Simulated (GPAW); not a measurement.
## Cost against accuracy in the optics of BaTiO3

Settings are changed, step by step, from a base run on BaTiO3.

Main program and level: GPAW 26.7.0; DFT, PBE, plane-wave PAW (GPAW data sets), scalar-relativistic, RPA, optical limit.

## Step 1: Starting point

Symmetry: Pm-3m, No. 221, cubic system. Conventional cell: a = 4.006 Å, b = 4.006 Å, c = 4.006 Å, α = 90.00°, β = 90.00°, γ = 90.00°. Nearest to Ba lie 12 O at 2.83 Å. Nearest to Ti lie 6 O at 2.00 Å. O has 2 Ti at 2.00 Å and 4 Ba at 2.83 Å nearest. Farther neighbours and most contacts between anions are not listed.

Coordinates:

```
Ba Ti O
1.0
     4.00600    0.00000    0.00000
     0.00000    4.00600    0.00000
     0.00000    0.00000    4.00600
Ba Ti O
1 1 3
Direct
  0.50000 0.50000 0.50000
  0.00000 0.00000 0.00000
  0.00000 0.00000 0.50000
  0.00000 0.50000 0.00000
  0.50000 0.00000 0.00000
```

## Step 2: Ground state

First the ground state: is it a metal or has it a gap?

This step: DFT, PBE, plane-wave PAW (GPAW data sets), scalar-relativistic, ground state (GPAW 26.7.0).

The input, gs.py:

```python
from ase import Atoms
from ase.dft.bandgap import bandgap
from gpaw import GPAW, PW, FermiDirac

atoms = Atoms(['Ba', 'Ti', 'O', 'O', 'O'],
              cell=[[4.006000000000, 0.000000000000, 0.000000000000],
                    [0.000000000000, 4.006000000000, 0.000000000000],
                    [0.000000000000, 0.000000000000, 4.006000000000]],
              scaled_positions=[[0.500000000000, 0.500000000000, 0.500000000000],
                                [0.000000000000, 0.000000000000, 0.000000000000],
                                [0.000000000000, 0.000000000000, 0.500000000000],
                                [0.000000000000, 0.500000000000, 0.000000000000],
                                [0.500000000000, 0.000000000000, 0.000000000000]],
              pbc=[True, True, True])
atoms.calc = GPAW(mode=PW(500), xc='PBE', kpts={'size': (6, 6, 6), 'gamma': True},
                  occupations=FermiDirac(0.05), maxiter=150, txt='gs.txt')
print('energy (eV)', atoms.get_potential_energy())
print('Fermi level (eV)', atoms.calc.get_fermi_level())
print('valence electrons', atoms.calc.get_number_of_electrons())
print('gap (eV)', bandgap(atoms.calc, output=None)[0])
print('direct gap (eV)', bandgap(atoms.calc, direct=True, output=None)[0])
atoms.calc.write('gs.gpw')
```

Run with:

```console
$ OMP_NUM_THREADS=1 python gs.py
```

Numbers of over 12 decimals in the logs are rounded to 6 here.

Log:

```text
__  _  _
 | _ |_)|_||  |
 |__||  | ||/\| - 26.7.0

Versions:
  Python: 3.12.14
  ASE:    3.29.0
  Numpy:  2.5.5
  Scipy:  1.18.1
  Libxc:  7.0.0

Input parameters:
  mode=PW(ecut=500.0),
  kpts=MonkhorstPack(size=(6, 6, 6), gamma=True),
  maxiter=150,
  occupations=Occupations(name='fermi-dirac', width=0.05, fixmagmom=False),
  xc=XC(name='PBE')

Diagonalizing LCAO Hamiltonian
Converting LCAO to pw mode
   .---------.
[...]
|         26 |        12.744 |     0.000 |
|         27 |        15.030 |     0.000 |

Gap: 1.781 eV
Transition (v -> c):
  (s=0, k=19, n=19, [0.50, 0.50, 0.50]) -> (s=0, k=0, n=20, [0.00, 0.00, 0.00])
Direct/indirect transitions are different
Direct gap: 1.916 eV
Transition at: (s=0, k=0, n=19, [0.00, 0.00, 0.00])

--- standard output ---
energy (eV) -38.190924
Fermi level (eV) 8.553735
valence electrons 40.0
gap (eV) 1.781388
direct gap (eV) 1.916472
[key lines of the parts left out:]
Converged in 10 steps
Free energy:     -38.190924
dipole moment: (-35.460440, -35.460440, -35.460440)  # |e|*Ang
```

The job ended after 16 s (1 thread of Arm Neoverse V2, shared host; peak memory 0.17 GiB).

Read-outs, printed or worked out from the files:

| Item | Value |
| --- | --- |
| energy | -38.19 eV |
| Fermi energy | 8.554 eV |
| gap on the k-mesh | 1.781 eV |
| direct gap on the mesh | 1.916 eV |
| electrons | 40 |

There is a gap, 1.78 eV on this mesh (points off the mesh can give less), so no carriers' term is needed.

## Step 3: Bands for the response

The response needs many more empty bands than the density does.

This step: DFT, PBE, plane-wave PAW (GPAW data sets), scalar-relativistic, bands at fixed density (GPAW 26.7.0).

The input, nscf.py:

```python
from ase.dft.bandgap import bandgap
from gpaw import GPAW, FermiDirac

calc = GPAW('gs.gpw').fixed_density(kpts={'size': (8, 8, 8), 'gamma': True}, nbands=49, convergence={'bands': 43},
                                    occupations=FermiDirac(0.001), txt='nscf.txt')
print('gap (eV)', bandgap(calc, output=None)[0])
print('direct gap (eV)', bandgap(calc, direct=True, output=None)[0])
print('top band over the Fermi level (eV)', min(calc.get_eigenvalues(kpt=k)[42] for k in range(len(calc.get_ibz_k_points()))) - calc.get_fermi_level())
calc.write('full.gpw', mode='all')
```

Run with:

```console
$ OMP_NUM_THREADS=1 python nscf.py
```

Log:

```text
Diagonalizing LCAO Hamiltonian
Converting LCAO to pw mode
convergence criteria:
- Maximum integral of absolute [eigenst]ate change: 4e-08 eV^2 / valence electron
maximum number of iterations: 150

SCF iterations
|iter     |      energy | eigst |  dens |
|iter:   1||             | +3.01 |       |
|iter:   2||             | +1.83 |       |
|iter:   3||             | +0.84 |       |
[...]
|iter:   9||             | -6.35 |       |
|iter:  10||             | -7.39 |       |
|iter:  11||             | -7.94c|       |
SCF steps: 11
  __  _  _
 | _ |_)|_||  |
 |__||  | ||/\| - 26.7.0

Versions:
  Python: 3.12.14
  ASE:    3.29.0
  Numpy:  2.5.5
  Scipy:  1.18.1
  Libxc:  7.0.0

Input parameters:
  mode=PW(ecut=500.0),
  convergence={'bands': 43},
  gpts=array([21, 21, 21]),
  kpts=MonkhorstPack(size=(8, 8, 8), gamma=True),
  maxiter=150,
  nbands=49,
  occupations=Occupations(name='fermi-dirac', width=0.001, fixmagmom=False),
  parallel={},
  xc=XC(name='PBE')

--- standard output ---
gap (eV) 1.781388
direct gap (eV) 1.916472
top band over the Fermi level (eV) 20.057683
```

The job ended after 44 s (1 thread; peak memory 0.22 GiB).

## Step 4: Dielectric function, RPA

Transitions between filled and empty bands, summed over the zone, give the optical response, so mesh, band count and broadening shape it.

The induced potential is part of this response.

This step: DFT, PBE, plane-wave PAW (GPAW data sets), scalar-relativistic, RPA, optical limit (GPAW 26.7.0).

The input, df.py:

```python
from gpaw.response.df import DielectricFunction

df = DielectricFunction('full.gpw', frequencies={'type': 'nonlinear', 'domega0': 0.03, 'omega2': 8},
                        ecut=60,
                        eta=0.15,
                        nbands=43,
                        txt='df.txt')
for direction in ['x']:
    df.get_dielectric_function(xc='RPA', direction=direction, filename=f'df_{direction}.csv')
```

Run with:

```console
$ OMP_NUM_THREADS=1 python df.py
```

Log:

```text
Using integrator: PointIntegrator
NonLinearFrequencyDescriptor(from 0.000 to 80.325 eV, 520 points)
Nonperiodic BCs:  [False False False]
Using integrator: PointIntegrator
NonLinearFrequencyDescriptor(from 0.000 to 80.325 eV, 520 points)
Nonperiodic BCs:  [False False False]

Calculating chi0 body with:
    Ground state adapter containing:
    Number of spins: 1
    Number of kpoints: 512
    Number of irreducible kpoints: 35
    Number of completely occupied states: 20
    Number of partially occupied states: 20

    Linear response parametrization:
    q_c: [0.0, 0.0, 0.0]
[...]
Calculating chi0 optical extensions with:
    Ground state adapter containing:
    Number of spins: 1
    Number of kpoints: 512
    Number of irreducible kpoints: 35
    Number of completely occupied states: 20
    Number of partially occupied states: 20

    Linear response parametrization:
    Number of frequency points: 520
    Planewave cutoff: 60.0
    Number of bands: 43
    Number of planewaves: 81
    Broadening (eta): 0.15
Integrating chi0 head and wings.

Symmetries of q_c:
    Direct symmetries (Uq -> q): 48
    Indirect symmetries (TUq -> q): 0
In total 48 allowed symmetries.

35 groups of equivalent kpoints. 93.1640625% reduction.

Integral kind: spectral function wings
```

Wall time 11 s (1 thread); peak memory 0.43 GiB.

Numbers from this step:

- electronic dielectric constant ε∞, mean over x, y and z (by symmetry where fewer were run): 6.035
- main peak of Im epsilon, first axis: 4.021 eV
- centre of weight of the strongest loss peak in the window: 13.08 eV

The Im ε, E ∥ x has structure finer than the step of the table below, so its rows give means over 1 eV, whole bins alone (the curve runs from 0 to 19.9 eV). Peaks (eV: height): 4.0: 7.22, 7.2: 4.59, 9.0: 4.54, 18.3: 1.79.

Values under the direct gap are tails of Lorentzian lines. The Im ε, E ∥ x by photon energy; means over each step:

photon energy (eV), Im ε, E ∥ x and a bar:
```
        1       0.09 
        2       0.77 ###
        3       3.47 #################
        4       6.22 ##############################
        5       3.77 ##################
        6       2.95 ##############
        7       4.16 ####################
        8       3.84 ##################
        9       4.27 ####################
       10       3.71 ##################
       11       2.76 #############
       12       1.85 #########
       13       0.96 ####
       14       0.81 ####
       15       1.09 #####
       16       1.18 #####
       17       1.44 #######
       18       1.60 #######
       19       1.51 #######
```

## Step 5: ALDA kernel

The adiabatic LDA kernel adds short-range exchange and correlation to the response; in crystals it binds no excitons.

This step: DFT, PBE, plane-wave PAW (GPAW data sets), scalar-relativistic, linear-response TDDFT with the ALDA kernel, optical limit (GPAW 26.7.0).

df.py, as its differences from that of step 4:

```diff
@@ -8,2 +8,2 @@
 for direction in ['x']:
-    df.get_dielectric_function(xc='RPA', direction=direction, filename=f'df_{direction}.csv')
+    df.get_dielectric_function(xc='ALDA', direction=direction, filename=f'df_{direction}.csv')
```

Run with:

```console
$ OMP_NUM_THREADS=1 python df.py
```

Log:

```text
Using integrator: PointIntegrator
NonLinearFrequencyDescriptor(from 0.000 to 80.325 eV, 520 points)
Nonperiodic BCs:  [False False False]
Using integrator: PointIntegrator
NonLinearFrequencyDescriptor(from 0.000 to 80.325 eV, 520 points)
Nonperiodic BCs:  [False False False]

Calculating chi0 body with:
    Ground state adapter containing:
    Number of spins: 1
    Number of kpoints: 512
    Number of irreducible kpoints: 35
    Number of completely occupied states: 20
    Number of partially occupied states: 20

    Linear response parametrization:
    q_c: [0.0, 0.0, 0.0]
[...]
Calculating chi0 optical extensions with:
    Ground state adapter containing:
    Number of spins: 1
    Number of kpoints: 512
    Number of irreducible kpoints: 35
    Number of completely occupied states: 20
    Number of partially occupied states: 20

    Linear response parametrization:
    Number of frequency points: 520
    Planewave cutoff: 60.0
    Number of bands: 43
    Number of planewaves: 81
    Broadening (eta): 0.15
Integrating chi0 head and wings.

Symmetries of q_c:
    Direct symmetries (Uq -> q): 48
    Indirect symmetries (TUq -> q): 0
In total 48 allowed symmetries.

35 groups of equivalent kpoints. 93.1640625% reduction.

Integral kind: spectral function wings
```

Elapsed: 14 s, on 1 thread; peak memory 0.96 GiB.

Numbers from this step:

| Quantity | Value |
| --- | --- |
| electronic dielectric constant ε∞, mean over x, y and z (by symmetry where fewer were run) | 6.130 |
| main peak of Im epsilon, first axis | 4.013 eV |
| centre of weight of the strongest loss peak in the window | 12.95 eV |

The Im ε has structure finer than the step of the table below, so its rows give means over 1 eV, whole bins alone (the curve runs from 0 to 19.9 eV). Peaks (eV: height): base run 4.0: 7.22, 7.2: 4.59, 9.0: 4.54, 18.3: 1.79; ALDA kernel 4.0: 7.41, 7.2: 4.66, 8.4: 4.66.

The runs together. Im ε against photon energy; means over each step:

```
photon energy (eV)  base run  ALDA kernel
                 1    0.0948       0.0967
                 2     0.774        0.789
                 3      3.47         3.55
                 4      6.22         6.37
                 5      3.77         3.78
                 6      2.95         2.96
                 7      4.16         4.24
                 8      3.84         3.97
                 9      4.27         4.32
                10      3.71         3.74
                11      2.76         2.71
                12      1.85         1.77
                13     0.955        0.947
                14     0.813        0.842
                15      1.09         1.14
                16      1.18         1.33
                17      1.44         1.62
                18      1.60         1.75
                19      1.51         1.76
```

ε∞ goes from 6.04 to 6.13, the main peak hardly moves (4.021 to 4.013 eV) and the centre of weight of the strongest loss peak goes from 13.1 to 13.0 eV, at about the same cost with the bands' step included (this step alone took 14 s, against 11 s).

## Step 6: What came out

```yaml
electronic_dielectric_constant_eps_infinity_mean_over_x_y_and_z_by_symmetry_where_fewer_were_run_rpa: 6.04
main_peak_of_im_epsilon_first_axis: 4.02 eV
centre_of_weight_of_the_strongest_loss_peak_in_the_window_first_axis: 13.1 eV
```

ε∞ moves in “ALDA kernel” (+2 %). On the mesh the gap is 1.78 eV and the least direct gap 1.92 eV, so on this mesh the band edges lie at different points. In the base spectrum excitons and phonon-assisted transitions are missing; PBE gaps are as a rule too small, which pulls the onset down and ε∞ up. Spin-orbit coupling is left out although heavy atoms are present. The sum runs over mesh points, so small or evenly spaced maxima can still be ripples of the mesh. The curves end at 20 eV, about where the summed bands run out. In this version of GPAW the matrix elements of the optical limit are incomplete, which can lower ε − 1 by up to a tenth where first-row anions or d states rule, and shift it by more in d metals.

[Machine, clock and banner lines and Python warnings are left out of the logs.]

[Logs are printed without paths, hosts, clocks, repeated set-up lines and the standing remarks that a program may print on its own settings, such as how far it seeks lower states.]

[Hosts, paths, dates, database ids (printed as entryN), source tags and the programs' standing remarks are cut or masked in the printed files.]
